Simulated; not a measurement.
# V_C (+2) in a 64-atom cell of SiC (F-43m), part 2 of 2

Wanted: the geometry of V_C at charge +2 in SiC (F-43m), and the states that it brings. We take a cell of 64 host atoms with 1 C taken out.

Plane-wave PAW DFT, r2SCAN; relaxation and single points of a defect supercell at fixed charge in a uniform background.

So far: The starting structure; Relaxing the atoms, r2SCAN.

## Step 3: Single point on the relaxed structure

Level of this step: plane-wave PAW DFT, r2SCAN; single point of a charged defect supercell on the structure relaxed with r2SCAN; PAW set soft_1.

Defect states can disperse in a cell of this size, so the energy is taken again at a 2×2×2 shifted mesh, on the relaxed structure. This run also reports how far each state near the gap is spread.

The sampling is now a 2×2×2 shifted mesh.

qp2.point/input.yaml reads:

```yaml
crystal:
  checkpoint: "../qp2.relax.run"
  host: checkpoint
total_charge: 2
basis:
  ecutwfc: 500
  xc_grid: 2
hamiltonian:
  xc: r2scan
  pseudopotentials: { kind: paw, paw: { folder: soft_1 } }
kpoints:
  mp_grid: { grid: [2, 2, 2], shift: [0.5, 0.5, 0.5] }
scf:
  occupations: { method: fermi_dirac, width: 0.01 }
  max_iter: 80
output:
  forces: true
  eigenvalues: true
  charged_corrections:
    epsilon: 7.06
    static_epsilon: 10.43
    defect_position: [0.375, 0.375, 0.375]
  eigenstates: { localisation: true }
  populations: true
  band_densities: [{ bands: [v1, v1] }, { bands: [c1, c1] }]
  write_density: true
  write_potential: true
  volumetric_format: npy
  elf: true
checkpoint:
  read: "../qp2.relax.run"
  write: "../qp2.point.run"
  compress: false
  write_wavefunctions: false
  write_every: 100000
```

Command:

```
> dft run input.yaml --threads 8 --pin off --max-ram 15073MiB --backend cpu --events-out ev --progress --plain --runs-dir out
```

Numbers of over 12 decimals in the logs are rounded to 6 here.

Output:

```text
[...]
Warning: at least one further symmetry operation maps every atom of the structure, as the run holds it, onto an atom to within 2.10e-5 (fractional), and is not used: no operation is sought that the atoms, as the run holds them, miss by more than 2.00e-5, [...]
crystal.checkpoint: the structure is that of <dir>, a `relax` run, at its step 7: its result, under r2scan at a charge of 2 e; 63 atoms read, 0 with a starting moment; crystal.structure_sha256 for this input is
[...]
Crystal: 63 atoms, lattice volume = 661.501 Å³
Basis set: ecut = 500 eV, 16831 PW (Γ), exchange–correlation on 128×128×128 points (8 copies of the dense FFT grid, shifted against one another)
Bands: 188, of which v1, the nominal top of the filled ones, is band 125 counted from 1 (124 counted from 0)
Symmetry: 1 space group operations
[...]
k-points: 4 of 8 (time reversal used)
[...]
SCF iter   6: F=-28287.993792 eV  HF=-28287.993792 eV  |F-HF|=3.75e-9  |Δ(HF+E_count)|=   4.51e-7  Δρ=2.34e-6  dr2=3.85e-8  dr2_τ=3.42e-9  ethr=4.00e-11  ⟨swp⟩=17.0  Hψ=5676  notcnv=0
SCF 1 converged in 6 iterations: F = -28287.993792 eV  dr2 = 3.85e-8
[...]
SCF converged after 6 iterations
Free energy (F): -28287.993792 eV
[...]
Internal energy: -28287.993792 eV  (E = F + TS)
E sigma→0 (E₀):  -28287.993792 eV
Fermi energy:    10.079268 eV
[...]
--- Forces (eV/Å), atoms counted from 1 ---
  atom   1  Si    -0.03211648    -0.03036898     0.03120534
  atom   2  Si    -0.09291417    -0.02206692     0.02240664
  [... 8 atoms left out ...]
  atom  11  Si    -0.02796278     0.00976517     0.02795098
  [... 2 atoms left out ...]
  atom  14  C     -0.03396206     0.00033045    -0.02905154
  [... 3 atoms left out ...]
  atom  18  Si    -0.02765826    -0.02662782    -0.01304327
  [... 11 atoms left out ...]
  atom  30  C     -0.04978901     0.10745970    -0.10704687
  [... 2 atoms left out ...]
  atom  33  Si     0.00992747    -0.02435713     0.02651174
  [... 2 atoms left out ...]
  atom  36  C      0.00029602    -0.03216443    -0.02760618
  atom  37  C      0.00249217     0.02693473     0.03297385
  [... 7 atoms left out ...]
  atom  45  C      0.10576540     0.10910020     0.04739218
  [... 6 atoms left out ...]
  atom  52  C      0.10548877    -0.05045501    -0.10592262
  [... 3 atoms left out ...]
  atom  56  Si    -0.07116415    -0.06958332     0.06862761
  [... 7 atoms left out ...]
  max |Σ_I F_I| component: 7.54e-3 eV/Å
--- Charged-cell corrections in eV (Makov–Payne, q = +2.000 e, ε = 7.060 of the electrons, 10.430 with the ions) ---
[...]
E_corr1          = +1.328327  (monopole, q²α_M/2εL)
  F Makov-Payne    = n/a  (the rows are of the electrons' constant alone; dft place-levels tells what screens the charge)
[...]
--- Band table (eV) ---
[...]
[... further k-points left out ...]
--- Löwdin populations: 63 sites ---
  site symbol       q [e]
     0     Si      2.9240
     1     Si      2.9169
  [... 8 atoms left out ...]
    10     Si      3.0889
  [... 2 atoms left out ...]
    13      C      4.9343
  [... 3 atoms left out ...]
    17     Si      3.0890
  [... 11 atoms left out ...]
    29      C      4.9377
  [... 2 atoms left out ...]
    32     Si      3.0886
  [... 2 atoms left out ...]
    35      C      4.9343
    36      C      4.9343
  [... 7 atoms left out ...]
    44      C      4.9378
  [... 6 atoms left out ...]
    51      C      4.9378
  [... 3 atoms left out ...]
    55     Si      3.0653
  [... 7 atoms left out ...]
  spilling = 0.009995 (of n_electrons = 250.000000)
--- Band densities, each state counted as filled ---
  window                                       electrons  max residual (eV)  cut levels
  bands: [v1, v1]                               2.000000             2.5e-9           1
  bands: [c1, c1]                               2.000000             3.2e-4           0
```

The job ended after 53 s (8 threads of Arm Neoverse N1, shared host; peak memory 3.1 GiB; 6.8 min of CPU time).

Under r2SCAN at a 2×2×2 shifted mesh the largest force component on this structure is 0.13 eV/Å, so it isn't at rest in these settings.

From eigenstates.tsv, first k-point; energies on the run's zero. The participation number counts the atoms that a state is spread over, of 63; bands count from 0.

| spin | band | energy (eV) | occupation | participation | largest share on | share |
| --- | --- | --- | --- | --- | --- | --- |
| both | 119 | 8.492 | 2.00 | 31.3 | C63 | 0.10 |
| both | 120 | 8.492 | 2.00 | 31.3 | C63 | 0.10 |
| both | 121 | 8.619 | 2.00 | 43.1 | C47 | 0.04 |
| both | 122 | 8.661 | 2.00 | 26.9 | Si11 | 0.08 |
| both | 123 | 8.893 | 2.00 | 42.9 | C23 | 0.04 |
| both | 124 | 8.893 | 2.00 | 42.9 | C39 | 0.05 |
| both | 125 | 11.253 | 0.00 | 10.5 | Si56 | 0.27 |
| both | 126 | 11.717 | 0.00 | 13.9 | Si11 | 0.19 |
| both | 127 | 11.717 | 0.00 | 13.9 | Si33 | 0.21 |
| both | 128 | 12.100 | 0.00 | 45.5 | Si11 | 0.08 |
| both | 129 | 12.100 | 0.00 | 45.5 | Si33 | 0.07 |

Under r2SCAN at the first k-point of a 2×2×2 shifted mesh, the highest filled state is spread over 43 of 63 atoms, and the lowest empty one, 2.36 eV above it, is spread over 11 of 63 atoms.

Löwdin populations of the atoms near the centre, and their excess over far atoms of the same element, which can also hold differences between inequivalent host sites (the log counts sites from 0):

| atom | distance from the centre (Å) | electrons | excess |
| --- | --- | --- | --- |
| Si33 | 2.00 | 3.089 | 0.164 |
| Si11 | 2.00 | 3.089 | 0.164 |
| Si18 | 2.01 | 3.089 | 0.164 |
| Si56 | 2.02 | 3.065 | 0.141 |
| C45 | 3.06 | 4.938 | -0.016 |
| C52 | 3.06 | 4.938 | -0.016 |
| C30 | 3.06 | 4.938 | -0.016 |
| C36 | 3.07 | 4.934 | -0.019 |

Smooth density of the highest filled band in the ac plane at fractional y = 0.375, through the centre, with atoms of C within 0.45 Å of it.

Values in units of 1e-2 Å⁻³, 13 rows by 16 columns, each cell a mean:
```
0.1 0.0 0.0 0.1 0.2 1.1 2.5 1.2 0.2 0.1 0.1 0.1 0.2 0.4 1.0 0.6
0.1 0.0 0.0 0.1 0.7 2.5 3.0 1.2 0.2 0.0 0.0 0.1 0.4 1.4 1.7 0.7
0.1 0.0 0.1 0.1 0.5 2.0 1.7 0.4 0.1 0.0 0.0 0.0 0.3 0.8 0.6 0.2
0.1 0.3 1.1 0.7 0.1 0.2 0.3 0.1 0.1 0.4 0.5 0.2 0.0 0.1 0.1 0.1
0.5 1.4 2.5 1.4 0.2 0.0 0.0 0.1 0.4 1.2 1.4 0.6 0.1 0.0 0.0 0.1
0.6 2.1 1.0 0.3 0.1 0.0 0.0 0.1 0.3 0.8 1.0 0.4 0.1 0.0 0.0 0.1
0.1 0.3 0.2 0.1 0.1 0.0 0.0 0.1 0.2 0.2 0.2 0.1 0.1 0.3 0.7 0.5
0.3 0.0 0.0 0.0 0.0 0.0 0.0 0.1 0.1 0.0 0.0 0.1 0.8 1.8 3.1 2.0
0.2 0.0 0.0 0.1 0.1 0.0 0.0 0.0 0.0 0.0 0.0 0.1 1.1 3.0 2.0 1.1
0.1 0.1 0.2 0.2 0.1 0.1 0.0 0.0 0.1 0.2 0.4 0.3 0.2 0.6 0.4 0.2
0.3 0.9 0.9 0.5 0.2 0.0 0.0 0.1 0.2 0.6 2.3 1.3 0.2 0.0 0.0 0.0
0.3 1.0 1.3 0.6 0.1 0.0 0.0 0.1 0.7 2.4 1.7 0.7 0.1 0.0 0.0 0.0
0.1 0.3 0.4 0.2 0.1 0.2 0.3 0.2 0.3 0.9 0.6 0.1 0.0 0.1 0.1 0.1
```
Columns run along a (8.7 Å), rows up along c (8.7 Å). Atoms in or near the plane, at fractional coordinates: C at (0.12, 0.12), C at (0.13, 0.62), C at (0.37, 0.87), C at (0.62, 0.13), C at (0.87, 0.37), C at (0.62, 0.62), C at (0.87, 0.87).

Smooth density of the lowest empty band in the ac plane at fractional y = 0.375, through the centre, with atoms of C within 0.45 Å of it.

Values in units of 1e-2 Å⁻³, 13 rows by 16 columns, each cell a mean:
```
0.5 0.5 0.2 0.0 0.0 0.1 0.1 0.0 0.0 0.1 0.4 0.6 0.3 0.3 0.4 0.3
0.1 0.3 0.2 0.0 0.0 0.2 0.2 0.1 0.0 0.1 0.2 0.2 0.1 0.8 1.0 0.3
0.5 0.5 0.2 0.0 0.0 0.0 0.1 0.0 0.0 0.1 0.4 0.6 0.3 0.3 0.4 0.3
1.2 1.0 0.2 0.1 0.0 0.1 0.1 0.0 0.0 0.1 0.7 1.2 0.8 0.3 0.2 0.6
0.7 0.9 0.9 0.5 0.1 0.4 0.4 0.2 0.2 0.8 0.9 0.8 0.5 0.3 0.2 0.4
0.1 0.3 1.1 0.3 1.1 1.7 1.7 1.4 0.4 0.9 0.6 0.1 0.1 0.1 0.1 0.1
0.0 0.1 0.3 1.4 3.0 2.8 2.5 3.0 2.0 0.5 0.1 0.0 0.0 0.0 0.0 0.0
0.0 0.2 0.9 2.3 2.7 1.3 0.9 2.2 2.6 1.3 0.4 0.1 0.0 0.1 0.2 0.0
0.0 0.2 0.9 2.3 2.7 1.4 1.0 2.3 2.6 1.3 0.4 0.1 0.0 0.1 0.2 0.0
0.0 0.1 0.3 1.4 3.0 2.8 2.6 3.1 2.0 0.5 0.1 0.0 0.0 0.0 0.0 0.0
0.1 0.3 1.2 0.3 1.0 1.7 1.7 1.3 0.4 1.0 0.7 0.1 0.1 0.1 0.1 0.1
0.7 0.9 0.9 0.4 0.1 0.4 0.4 0.2 0.2 0.8 0.9 0.8 0.5 0.3 0.2 0.4
1.2 1.0 0.2 0.1 0.0 0.1 0.1 0.0 0.0 0.1 0.7 1.2 0.8 0.3 0.2 0.6
```
Columns run along a (8.7 Å), rows up along c (8.7 Å). Atoms in or near the plane, at fractional coordinates: C at (0.12, 0.12), C at (0.13, 0.62), C at (0.37, 0.87), C at (0.62, 0.13), C at (0.87, 0.37), C at (0.62, 0.62), C at (0.87, 0.87).

Valence density in the ac plane at fractional y = 0.375, through the centre, with atoms of C within 0.45 Å of it. It is the smooth field of the valence electrons, not physical close to the nuclei.

Ten even steps from '0' (0.1 e/Å³) to '9' (1.6 e/Å³), each cell a mean:
```
100000123432100000123432
100000258863100000258863
100000269984100000269984
100000269983100000259983
100000136652100000135642
111111112221111111112221
123432100000123431100000
247863100000258863100000
269984100000269984100000
259983100000269983100000
136652100000136652100000
112221000000112221111111
100000000000000000123432
100000000000000000258863
100000000000000000269984
100000000000000000269983
100000000000000000136652
111111000000011111112221
123432100000123432100000
258863100000258863100000
269984100000269984100000
259983100000269973100000
135652100000135642100000
112221111111112221111111
```
Columns run along a (8.7 Å), rows up along c (8.7 Å). Atoms in or near the plane, at fractional coordinates: C at (0.12, 0.12), C at (0.13, 0.62), C at (0.37, 0.87), C at (0.62, 0.13), C at (0.87, 0.37), C at (0.62, 0.62), C at (0.87, 0.87).

From the caveats of place-levels on the r2SCAN run of this state at a 2×2×2 shifted mesh, each cut to its opening words:

- charge +2: it parts from the run at its places by a charge that spreads by about 2 Å along one vector (1.5 Å or more is wide), by its potential at epsilon 7.06, taken for [...]

## Step 4: What came out

```
charge                                                                 : +2
total moment                                                           : none, the run has no spin polarisation
energy gained in the first finished relaxation of this state as set up : 2.49 eV, from the randomly displaced start
largest displacement from the ideal sites                              : 0.14 Å
atoms nearest to the centre                                            : Si 2.00, Si 2.00, Si 2.01, Si 2.02, C 3.06, C 3.06, C 3.06, C 3.07, C 3.07, C 3.07, C 3.07, C 3.08, C 3.08, C 3.08 Å
highest filled state at the first k-point                              : spread over 43 of 63 atoms
lowest empty state at the first k-point                                : 2.36 eV above it, spread over 11 of 63 atoms
```

In words: At charge +2 the cell relaxes by 2.49 eV from its start (a figure that depends in part on that start) in its first finished relaxation; after the last one (r2SCAN) atoms stand up to 0.14 Å from the ideal sites; at the first k-point the highest filled state is spread over 43 of 63 atoms and the lowest empty one lies 2.36 eV above it. place-levels (r2SCAN) holds charge +2 at 0 μB, and puts (+2/+1) at 1.38 eV above the valence top, with a gap of 1.69 eV. The energy fell by 2.491 eV from the randomly displaced start; against the sites as typed, Si56 ends farthest off, by 0.14 Å, once the mean shift is taken out. Against a neutral run at the same places, place-levels reads the difference in charge as wide (2.00 Å where it is widest against the cell, wide from 1.51 Å); the carrier so read can be that of either run. Limits: the images are only 8.7 Å apart; r2SCAN makes the gap too small and tends to spread out bound carriers; force components of up to 0.13 eV/Å remain in a run at the final settings.

[Logs are printed without paths, hosts, clocks, repeated set-up lines and the standing remarks that a program may print on its own settings, such as how far it seeks lower states.]

[Hosts, paths, dates, database ids (printed as entryN), source tags and the programs' standing remarks are cut or masked in the printed files.]

[A defect's name tells the site on which it was built; relaxed atoms can leave that site.]

[For some hosts the program warned that the k-mesh of the response run may be too coarse for force constants and the static dielectric constant; such warnings are not shown here.]
